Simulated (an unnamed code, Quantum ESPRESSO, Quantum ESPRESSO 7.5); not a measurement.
## Tuning the work function of Rh(100)

Wanted: work-function changes of Rh(100) along a row of adsorbates.

Method: plane-wave DFT, PBEsol, GBRV ultrasoft pseudopotentials (geometry by the unnamed code with PAW datasets; geometry under PBE), in Quantum ESPRESSO 7.5.

**Measured values to reproduce.**

For Rh (clean (100) face), “Anisotropic work function of elemental crystals” (2019, arxiv:1902.07811) quotes earlier work: work function (clean (100) face) 5.3 eV.

Most raw output is cut from this account.

## 1. The starting structure

The cell holds 5 atoms: 5 Rh. Its edges and angles: a = 2.687 Å, b = 2.687 Å, c = 23.600 Å, α = 90.0°, β = 90.0°, γ = 90.0°. It derives from Rh. Vacuum lies along c.

This is the clean slab. Each overlayer is one atom a surface cell, set on the hollow site and held there by symmetry.

## 2. Geometry from the unnamed code, clean face

The geometry comes first, from a plane-wave PAW code, so that the later runs on this slab share one structure.

input.yaml reads:

```yaml
crystal:
  lattice:
    - [2.6870057685, 0.0, 0.0]
    - [0.0, 2.6870057685, 0.0]
    - [0.0, 0.0, 23.6]
  atoms:
    - { symbol: Rh, position: [0.0, 0.0, 0.3389830508] }
    - { symbol: Rh, position: [0.5, 0.5, 0.4194915254] }
    - { symbol: Rh, position: [0.0, 0.0, 0.5] }
    - { symbol: Rh, position: [0.5, 0.5, 0.5805084746] }
    - { symbol: Rh, position: [0.0, 0.0, 0.6610169492] }
kpoints:
  mp_grid: { grid: [10, 10, 1] }
hamiltonian:
  xc: pbe
scf:
  occupations: { method: fermi_dirac, width: 0.1 }
  convergence: { dr2_threshold: 1.0e-08 }
efield:
  axis: 3
  dipole_correction: true
  ramp_position: 0.97
  ramp_width: 0.04
relax:
  f_tol: 0.01
  constraints: [{ sites: [0, 1, 2] }]
output:
  write_potential: true
  write_density: true
  volumetric_format: npy
```

Run with:

```sh
> dft run input.yaml --threads 4 --pin off --max-ram 8192MiB --backend cpu --events-out ev --progress --plain --runs-dir out
```

Elapsed: 16 s, on 4 threads of Arm Neoverse V1, shared host; peak memory 0.53 GiB.

Step by step:

```tsv
step	energy less that of the first step (eV)	largest force component (eV/Å)
1	0.0000	0.6414
2	-0.0162	0.1174
3	-0.0167	0.0016
```

The atoms that moved most (Å):

```tsv
atom	dx	dy	dz	length
Rh4	0.000	0.000	0.053	0.053
```

The relaxation lowers the energy by 3 meV an atom. Held were the atoms numbered 1, 2 and 3; the forces quoted are those on the free ones.

This step gave:

```
free energy                     : -32012.4034 eV
energy at zero smearing         : -32012.2755 eV
smearing term TS                : 0.2558 eV
Fermi energy                    : 6.018 eV
symmetry operations             : 8
work function of the upper face : 5.082 eV
work function of the lower face : 5.055 eV
dipole along the normal         : -0.001068 e·Å
```

## 3. Self-consistent run, clean face

Open boundaries by another road: assume_isolated = 'esm' with bc1, the slab centred on z = 0.

Level of this step: plane-wave DFT, PBEsol, GBRV ultrasoft pseudopotentials (Quantum ESPRESSO 7.5).

clean.esm.in reads:

```
&control
  prefix = 'clean.esm'
  outdir = './out'
  pseudo_dir = './pseudo'
  calculation = 'scf'
  tprnfor = .true.
/
&system
  ibrav = 0
  nat = 5
  ntyp = 1
  ecutwfc = 40
  ecutrho = 200
  occupations = 'smearing'
  smearing = 'mv'
  degauss = 0.02
  assume_isolated = 'esm'
  esm_bc = 'bc1'
/
&electrons
  conv_thr = 1e-07
  mixing_beta = 0.4
  electron_maxstep = 120
  mixing_mode = 'local-TF'
/
ATOMIC_SPECIES
  Rh  102.9055  rh_pbesol_v1.4.uspp.F.UPF
CELL_PARAMETERS angstrom
  2.68700576850000 0.00000000000000 0.00000000000000
  0.00000000000000 2.68700576850000 0.00000000000000
  0.00000000000000 0.00000000000000 23.60000000000000
ATOMIC_POSITIONS crystal
  Rh  0.000000000000 0.000000000000 -0.161046465831
  Rh  0.500000000000 0.500000000000 -0.080537991231
  Rh  0.000000000000 0.000000000000 -0.000029516631
  Rh  0.500000000000 0.500000000000 0.082715627312
  Rh  0.000000000000 0.000000000000 0.161046465831
K_POINTS automatic
  10 10 1 0 0 0
```

Run with:

```sh
> OMP_NUM_THREADS=1 mpirun -n 4 pw.x -nk 4 -in clean.esm.in > clean.esm.out
```

This step gave:

| Property | Result |
| --- | --- |
| free energy | -11641.1077 eV |
| Fermi energy | -5.234 eV |
| vacuum line at the lower end of the cell, over the Fermi level | 5.217 eV |
| vacuum line at the upper end of the cell, over the Fermi level | 5.250 eV |

The potential energy, planar mean oscillates, so the rows of the table below give means over windows of 1.86 Å about each position, cut where the curve ends. Its maxima inside the range that stand out by 2 % of the span (Å: eV): -2.8: -2.85, -1.0: -3.21, 1.0: -2.47, 2.8: -3.68. Its minima: -3.8: -15.6, -1.9: -15.9, 0.0: -15.9, 2.0: -16.0, 3.8: -15.6.

Electrostatic potential energy of an electron; zero at the Fermi level. The potential energy, planar mean by z; means over each step:

```tsv
z (Å)	potential energy, planar mean (eV)
-10.87	5.22
-9.01	5.22
-7.15	5.20
-5.29	2.57
-3.43	-9.46
-1.57	-9.92
0.29	-9.73
2.15	-10.0
4.01	-8.70
5.87	4.70
7.73	5.25
9.59	5.25
11.45	5.25
```

The vacuum levels are read from the outermost 0.7 Å of the cell on either side.

The run needed 19 iterations to bring the estimated error under 1e-07 Ry; the largest force on any atom, held or free, is 0.88 eV/Å.

Inside the slab this potential holds the local part of the pseudopotentials, which can be repulsive at the nuclei; only its value in the vacuum has a meaning of its own.

## 4. Projected density of states, clean face

Projections on atomic orbitals tell which layers and orbitals hold the states near the zero of energy.

clean.pdos.in reads:

```
&projwfc
  prefix = 'clean.esm'
  outdir = './out'
  filpdos = 'clean.pdos'
  Emin = -13.234
  Emax = -1.234
  DeltaE = 0.1
  ngauss = 0
  degauss = 0.01
/
```

Run with:

```sh
> OMP_NUM_THREADS=1 mpirun -n 4 projwfc.x -in clean.pdos.in > clean.pdos.out
```

Numbers from this step:

```
spilling of the projection : 9.00e-4
```

Projected DOS an atom over height of the atomic layer and energy from the Fermi level. Columns are the atomic layers from the bottom up.

Ten even steps from '0' (0.00 states/eV) to '9' (2.63 states/eV), each cell a mean:
```
32223
66766
76467
95358
85557
74547
73436
95559
55555
67976
44543
55554
45354
46364
37684
16761
14541
00000
00000
00000
00000
00000
```
Columns: height of the atomic layer (Å) from -3.80 to 3.80; rows upwards: energy from the Fermi level (eV) from -8.00 to 1.10.

The atomic orbitals miss 0.1 % of the occupied states; for empty states the projections can miss much more.

## 5. Relaxation with the unnamed code, Cu overlayer

Level of this step: plane-wave DFT, PBE, unnamed-code PAW (unnamed code).

System of this step: Rh(100), 5 layers, one monolayer of Cu on hollow sites. The cell holds 6 atoms: 5 Rh and 1 Cu. Cell: a = 2.687 Å, b = 2.687 Å, c = 26.600 Å, α = 90.0°, β = 90.0°, γ = 90.0°. It derives from Rh. Vacuum lies along c.

input.yaml, the sections that differ from step 2:

```yaml
crystal:
  lattice:
    - [2.6870057685, 0.0, 0.0]
    - [0.0, 2.6870057685, 0.0]
    - [0.0, 0.0, 26.6]
  atoms:
    - { symbol: Rh, position: [0.0, 0.0, 0.3120300752] }
    - { symbol: Rh, position: [0.5, 0.5, 0.3834586466] }
    - { symbol: Rh, position: [0.0, 0.0, 0.454887218] }
    - { symbol: Rh, position: [0.5, 0.5, 0.5263157895] }
    - { symbol: Rh, position: [0.0, 0.0, 0.5977443609] }
    - { symbol: Cu, position: [0.5, 0.5, 0.6719636853] }
# kpoints, hamiltonian, scf, efield, relax, output: as in step 2
```

Run with:

```sh
> dft run input.yaml --threads 4 --pin off --max-ram 8192MiB --backend cpu --events-out ev --progress --plain --runs-dir out
```

The job ended after 32 s (4 threads; peak memory 0.64 GiB; 2.1 min of CPU time).

The steps of the relaxation:

```tsv
step	energy less that of the first step (eV)	largest force component (eV/Å)
1	0.0000	0.7337
2	-0.0841	0.1987
3	-0.0861	0.0303
4	-0.0862	0.0050
```

The atoms that moved most (Å):

```tsv
atom	dx	dy	dz	length
Cu6	0.000	0.000	-0.141	0.141
Rh4	0.000	0.000	0.055	0.055
Rh5	0.000	0.000	0.045	0.045
```

The relaxation lowers the energy by 14 meV an atom. Held were the atoms numbered 1, 2 and 3; the forces quoted are those on the free ones.

Numbers from this step:

| Quantity | Value |
| --- | --- |
| free energy | -38637.8938 eV |
| energy at zero smearing | -38637.7547 eV |
| smearing term TS | 0.2782 eV |
| Fermi energy | 6.266 eV |
| work function of the upper face | 4.449 eV |
| work function of the lower face | 5.080 eV |
| dipole along the normal | 0.02517 e·Å |

## 6. Ground state, Cu overlayer

Level of this step: plane-wave DFT, PBEsol, GBRV ultrasoft pseudopotentials (Quantum ESPRESSO 7.5).

Cu.esm.in reads:

```
&control
  prefix = 'Cu.esm'
  outdir = './out'
  pseudo_dir = './pseudo'
  calculation = 'scf'
  tprnfor = .true.
/
&system
  ibrav = 0
  nat = 6
  ntyp = 2
  ecutwfc = 40
  ecutrho = 200
  occupations = 'smearing'
  smearing = 'mv'
  degauss = 0.02
  assume_isolated = 'esm'
  esm_bc = 'bc1'
/
&electrons
  conv_thr = 1e-07
  mixing_beta = 0.4
  electron_maxstep = 120
  mixing_mode = 'local-TF'
/
ATOMIC_SPECIES
  Rh  102.9055  rh_pbesol_v1.4.uspp.F.UPF
  Cu  63.5460  cu_pbesol_v1.2.uspp.F.UPF
CELL_PARAMETERS angstrom
  2.68700576850000 0.00000000000000 0.00000000000000
  0.00000000000000 2.68700576850000 0.00000000000000
  0.00000000000000 0.00000000000000 26.60000000000000
ATOMIC_POSITIONS crystal
  Rh  0.000000000000 0.000000000000 -0.177307285430
  Rh  0.500000000000 0.500000000000 -0.105878714030
  Rh  0.000000000000 0.000000000000 -0.034450142630
  Rh  0.500000000000 0.500000000000 0.039033109769
  Rh  -0.000000000000 0.000000000000 0.110086766221
  Cu  0.500000000000 0.500000000000 0.177307285430
K_POINTS automatic
  10 10 1 0 0 0
```

Run with:

```sh
> OMP_NUM_THREADS=1 mpirun -n 4 pw.x -nk 4 -in Cu.esm.in > Cu.esm.out
```

The run ended without convergence. The estimated SCF accuracy went from 2.98e+03 Ry in the first cycle kept to 0.000167 Ry at best and 0.000167 Ry in the last.

More iterations help only where the error still falls; otherwise the mixing, the start or the set-up has to change.

## 7. Geometry from the unnamed code, Ag overlayer

Level of this step: plane-wave DFT, PBE, unnamed-code PAW (unnamed code).

System of this step: Rh(100), 5 layers, one monolayer of Ag on hollow sites. The cell holds 6 atoms: 5 Rh and 1 Ag. Cell: a = 2.687 Å, b = 2.687 Å, c = 26.600 Å, α = 90.0°, β = 90.0°, γ = 90.0°. It derives from Rh. Vacuum lies along c.

input.yaml, as its differences from the input of step 5:

```diff
@@ -11,3 +11,3 @@
     - { symbol: Rh, position: [0.0, 0.0, 0.5977443609] }
-    - { symbol: Cu, position: [0.5, 0.5, 0.6719636853] }
+    - { symbol: Ag, position: [0.5, 0.5, 0.6786098877] }
 kpoints:
```

Run with:

```sh
> dft run input.yaml --threads 4 --pin off --max-ram 8192MiB --backend cpu --events-out ev --progress --plain --runs-dir out
```

Elapsed: 24 s, on 4 threads; peak memory 0.63 GiB.

Step by step:

```tsv
step	energy less that of the first step (eV)	largest force component (eV/Å)
1	0.0000	0.5532
2	-0.0133	0.0882
3	-0.0145	0.0083
```

The atoms that moved most (Å):

```tsv
atom	dx	dy	dz	length
Rh4	0.000	0.000	0.058	0.058
Ag6	0.000	0.000	0.045	0.045
Rh5	0.000	0.000	0.025	0.025
```

The relaxed structure:

```cif
data_structure
_symmetry_space_group_name_H-M 'P 1'
_symmetry_Int_Tables_number 1
_cell_length_a 2.6870
_cell_length_b 2.6870
_cell_length_c 26.6000
_cell_angle_alpha 90.000
_cell_angle_beta 90.000
_cell_angle_gamma 90.000
_cell_volume 192.05
loop_
_atom_site_label
_atom_site_type_symbol
_atom_site_fract_x
_atom_site_fract_y
_atom_site_fract_z
_atom_site_occupancy
Rh1 Rh 0.00000 0.00000 0.31203 1
Rh2 Rh 0.50000 0.50000 0.38346 1
Rh3 Rh 0.00000 0.00000 0.45489 1
Rh4 Rh 0.50000 0.50000 0.52848 1
Rh5 Rh 0.00000 0.00000 0.59870 1
Ag6 Ag 0.50000 0.50000 0.68031 1
```

The relaxation lowers the energy by 2 meV an atom. Held were the atoms numbered 1, 2 and 3; the forces quoted are those on the free ones.

Numbers from this step:

| Item | Value |
| --- | --- |
| free energy | -39603.3097 eV |
| energy at zero smearing | -39603.1752 eV |
| smearing term TS | 0.2690 eV |
| Fermi energy | 6.870 eV |
| work function of the upper face | 4.489 eV |
| work function of the lower face | 5.072 eV |
| dipole along the normal | 0.02327 e·Å |

## 8. Ground state, Ag overlayer

Level of this step: plane-wave DFT, PBEsol, GBRV ultrasoft pseudopotentials (Quantum ESPRESSO 7.5).

Ag.esm.in reads:

```
&control
  prefix = 'Ag.esm'
  outdir = './out'
  pseudo_dir = './pseudo'
  calculation = 'scf'
  tprnfor = .true.
/
&system
  ibrav = 0
  nat = 6
  ntyp = 2
  ecutwfc = 40
  ecutrho = 200
  occupations = 'smearing'
  smearing = 'mv'
  degauss = 0.02
  assume_isolated = 'esm'
  esm_bc = 'bc1'
/
&electrons
  conv_thr = 1e-07
  mixing_beta = 0.4
  electron_maxstep = 120
  mixing_mode = 'local-TF'
/
ATOMIC_SPECIES
  Rh  102.9055  rh_pbesol_v1.4.uspp.F.UPF
  Ag  107.8682  ag_pbesol_v1.4.uspp.F.UPF
CELL_PARAMETERS angstrom
  2.68700576850000 0.00000000000000 0.00000000000000
  0.00000000000000 2.68700576850000 0.00000000000000
  0.00000000000000 0.00000000000000 26.60000000000000
ATOMIC_POSITIONS crystal
  Rh  0.000000000000 0.000000000000 -0.184138622467
  Rh  0.500000000000 0.500000000000 -0.112710051067
  Rh  0.000000000000 0.000000000000 -0.041281479667
  Rh  0.500000000000 0.500000000000 0.032313201933
  Rh  0.000000000000 0.000000000000 0.102529653577
  Ag  0.500000000000 0.500000000000 0.184138622467
K_POINTS automatic
  10 10 1 0 0 0
```

Run with:

```sh
> OMP_NUM_THREADS=1 mpirun -n 4 pw.x -nk 4 -in Ag.esm.in > Ag.esm.out
```

This step gave:

| Quantity | Value |
| --- | --- |
| free energy | -15662.6939 eV |
| Fermi energy | -4.938 eV |
| vacuum line at the lower end of the cell, over the Fermi level | 5.218 eV |
| vacuum line at the upper end of the cell, over the Fermi level | 4.658 eV |

The potential energy, planar mean oscillates, so the rows of the table below give means over windows of 1.94 Å about each position, cut where the curve ends. Its maxima inside the range that stand out by 2 % of the span (Å: eV): -4.0: -2.90, -2.0: -3.28, -0.1: -2.38, 1.8: -3.45, 3.9: 0.0306. Its minima: -4.9: -15.6, -3.0: -15.9, -1.1: -15.9, 0.9: -16.0, 2.8: -15.6, 4.9: -22.2.

Electrostatic potential energy of an electron; zero at the Fermi level. The potential energy, planar mean by z; means over each step:

```tsv
z (Å)	potential energy, planar mean (eV)
-12.33	5.22
-10.39	5.22
-8.45	5.21
-6.51	3.19
-4.57	-9.37
-2.63	-9.79
-0.69	-9.48
1.25	-9.93
3.19	-8.09
5.13	-10.0
7.07	4.28
9.01	4.66
10.95	4.66
12.89	4.66
```

The covered face stands at 4.66 eV against 5.25 eV when clean.

Inside the slab this potential holds the local part of the pseudopotentials, which can be repulsive at the nuclei; only its value in the vacuum has a meaning of its own.

## 9. Projections on atomic orbitals, Ag overlayer

Ag.pdos.in reads:

```
&projwfc
  prefix = 'Ag.esm'
  outdir = './out'
  filpdos = 'Ag.pdos'
  Emin = -12.938
  Emax = -0.938
  DeltaE = 0.1
  ngauss = 0
  degauss = 0.01
/
```

Run with:

```sh
> OMP_NUM_THREADS=1 mpirun -n 4 projwfc.x -in Ag.pdos.in > Ag.pdos.out
```

Numbers from this step:

- spilling of the projection: 8.00e-4

Projected DOS an atom over height of the atomic layer and energy from the Fermi level. Columns are the atomic layers from the bottom up.

Values in states/eV, 22 rows by 6 columns, each cell a mean:
```
0.80 0.69 0.74 0.73 0.84 0.32
1.62 1.78 1.97 1.62 1.25 0.23
1.94 1.56 1.23 1.71 1.72 0.29
2.40 1.52 1.15 1.23 1.88 0.43
2.32 1.27 1.51 1.24 1.90 0.37
2.01 1.18 1.68 1.23 2.14 0.50
1.82 1.07 1.10 1.13 1.40 0.53
2.43 1.42 1.24 1.54 1.96 0.72
1.45 1.53 1.65 1.66 1.25 0.85
1.82 2.03 2.56 2.01 1.63 2.48
1.25 1.18 1.60 1.44 1.37 3.99
1.14 1.46 1.11 1.45 1.32 3.19
1.27 1.48 1.08 1.44 1.08 2.82
1.21 1.91 1.15 1.53 1.21 3.01
0.91 2.03 1.56 1.57 1.53 2.82
0.46 1.77 2.03 1.93 1.43 2.96
0.24 0.96 1.35 1.25 0.76 1.18
0.06 0.16 0.18 0.19 0.12 0.13
0.06 0.13 0.17 0.17 0.11 0.08
0.02 0.04 0.06 0.05 0.03 0.02
0.02 0.05 0.06 0.06 0.04 0.02
0.00 0.00 0.01 0.01 0.00 0.00
```
Columns: height of the atomic layer (Å) from -4.90 to 4.90 (not evenly spaced); rows upwards: energy from the Fermi level (eV) from -8.00 to 1.10.

The atomic orbitals miss 0.1 % of the occupied states; for empty states the projections can miss much more.

## 10. Relaxation with the unnamed code, Au overlayer

Level of this step: plane-wave DFT, PBE, unnamed-code PAW (unnamed code).

System of this step: Rh(100), 5 layers, one monolayer of Au on hollow sites. The cell holds 6 atoms: 5 Rh and 1 Au. Its edges and angles: a = 2.687 Å, b = 2.687 Å, c = 26.600 Å, α = 90.0°, β = 90.0°, γ = 90.0°. It derives from Rh. Vacuum lies along c.

input.yaml, as its differences from the input of step 7:

```diff
@@ -11,3 +11,3 @@
     - { symbol: Rh, position: [0.0, 0.0, 0.5977443609] }
-    - { symbol: Ag, position: [0.5, 0.5, 0.6786098877] }
+    - { symbol: Au, position: [0.5, 0.5, 0.6740369979] }
 kpoints:
```

Run with:

```sh
> dft run input.yaml --threads 4 --pin off --max-ram 8192MiB --backend cpu --events-out ev --progress --plain --runs-dir out
```

The job ended after 32 s (4 threads; peak memory 0.63 GiB; 2 min of CPU time).

Relaxation path:

```tsv
step	energy less that of the first step (eV)	largest force component (eV/Å)
1	0.0000	0.8838
2	-0.0622	0.3039
3	-0.0677	0.1118
4	-0.0688	0.0034
```

The atoms that moved most (Å):

```tsv
atom	dx	dy	dz	length
Au6	0.000	0.000	0.177	0.177
Rh4	0.000	0.000	0.054	0.054
Rh5	0.000	0.000	0.026	0.026
```

The relaxation lowers the energy by 11 meV an atom. Held were the atoms numbered 1, 2 and 3; the forces quoted are those on the free ones.

Read from the output:

* free energy: -45162.1862 eV
* energy at zero smearing: -45162.0472 eV
* smearing term TS: 0.2780 eV
* Fermi energy: 6.960 eV
* work function of the upper face: 5.206 eV
* dipole along the normal: -0.005328 e·Å

## 11. Self-consistent run, Au overlayer

Level of this step: plane-wave DFT, PBEsol, GBRV ultrasoft pseudopotentials (Quantum ESPRESSO 7.5).

Au.esm.in reads:

```
&control
  prefix = 'Au.esm'
  outdir = './out'
  pseudo_dir = './pseudo'
  calculation = 'scf'
  tprnfor = .true.
/
&system
  ibrav = 0
  nat = 6
  ntyp = 2
  ecutwfc = 40
  ecutrho = 200
  occupations = 'smearing'
  smearing = 'mv'
  degauss = 0.02
  assume_isolated = 'esm'
  esm_bc = 'bc1'
/
&electrons
  conv_thr = 1e-07
  mixing_beta = 0.4
  electron_maxstep = 120
  mixing_mode = 'local-TF'
/
ATOMIC_SPECIES
  Rh  102.9055  rh_pbesol_v1.4.uspp.F.UPF
  Au  196.9666  au_pbesol_v1.uspp.F.UPF
CELL_PARAMETERS angstrom
  2.68700576850000 0.00000000000000 0.00000000000000
  0.00000000000000 2.68700576850000 0.00000000000000
  0.00000000000000 0.00000000000000 26.60000000000000
ATOMIC_POSITIONS crystal
  Rh  0.000000000000 0.000000000000 -0.184337629046
  Rh  0.500000000000 0.500000000000 -0.112909057646
  Rh  0.000000000000 0.000000000000 -0.041480486246
  Rh  0.500000000000 0.500000000000 0.031960571372
  Rh  0.000000000000 0.000000000000 0.102343533512
  Au  0.500000000000 0.500000000000 0.184337629046
K_POINTS automatic
  10 10 1 0 0 0
```

Run with:

```sh
> OMP_NUM_THREADS=1 mpirun -n 4 pw.x -nk 4 -in Au.esm.in > Au.esm.out
```

Numbers from this step:

* free energy: -13202.8734 eV
* Fermi energy: -5.306 eV
* vacuum line at the lower end of the cell, over the Fermi level: 5.220 eV
* vacuum line at the upper end of the cell, over the Fermi level: 5.391 eV

Electrostatic potential energy of an electron; zero at the Fermi level. Table of potential energy, planar mean by z:

```tsv
z (Å)	potential energy, planar mean (eV)
-13.0	5.22
-12.5	5.22
-12.0	5.22
-11.5	5.22
-11.0	5.22
-10.5	5.22
-10.0	5.22
-9.5	5.22
-9.0	5.22
-8.5	5.22
-8.0	5.20
-7.5	5.16
-7.0	5.01
-6.5	4.42
-6.0	2.16
-5.5	-6.45
-5.0	-15.3
-4.5	-11.1
-4.0	-2.96
-3.5	-9.66
-3.0	-15.9
-2.5	-9.55
-2.0	-3.31
-1.5	-11.6
-1.0	-15.6
-0.5	-7.42
0.0	-3.18
0.5	-12.5
1.0	-15.3
1.5	-6.70
2.0	-5.20
2.5	-14.2
3.0	-13.4
3.5	-3.35
4.0	-0.699
4.5	-2.31
5.0	-1.57
5.5	-1.70
6.0	2.34
6.5	4.69
7.0	5.22
7.5	5.35
8.0	5.38
8.5	5.39
9.0	5.39
9.5	5.39
10.0	5.39
10.5	5.39
11.0	5.39
11.5	5.39
12.0	5.39
12.5	5.39
13.0	5.39
```

The covered face stands at 5.39 eV against 5.25 eV when clean.

Inside the slab this potential holds the local part of the pseudopotentials, which can be repulsive at the nuclei; only its value in the vacuum has a meaning of its own.

## 12. Projected density of states, Au overlayer

Au.pdos.in reads:

```
&projwfc
  prefix = 'Au.esm'
  outdir = './out'
  filpdos = 'Au.pdos'
  Emin = -13.306
  Emax = -1.306
  DeltaE = 0.1
  ngauss = 0
  degauss = 0.01
/
```

Run with:

```sh
> OMP_NUM_THREADS=1 mpirun -n 4 projwfc.x -in Au.pdos.in > Au.pdos.out
```

Numbers from this step:

| Property | Result |
| --- | --- |
| spilling of the projection | 9.00e-4 |

Projected DOS an atom over height of the atomic layer and energy from the Fermi level. Columns are the atomic layers from the bottom up.

Ten even steps from '0' (0.00 states/eV) to '9' (2.96 states/eV), each cell a mean:
```
212221
555440
655651
753462
744351
745372
534343
844555
445547
678659
445547
343448
443436
363547
365546
156646
034435
001113
000000
000000
000000
000000
```
Columns: height of the atomic layer (Å) from -4.90 to 4.90 (not evenly spaced); rows upwards: energy from the Fermi level (eV) from -8.00 to 1.20.

The atomic orbitals miss 0.1 % of the occupied states; for empty states the projections can miss much more.

(Part 1 of 2 ends here.)

[Logs are printed without paths, hosts, clocks, repeated set-up lines and the standing remarks that a program may print on its own settings, such as how far it seeks lower states.]

[Hosts, paths, dates, database ids (printed as entryN), source tags and the programs' standing remarks are cut or masked in the printed files.]

[Maps of the electrostatic potential energy from the unnamed code leave out the sawtooth potential of an applied field or a dipole correction, so their vacuum need not be flat; planar profiles and work functions include it.]
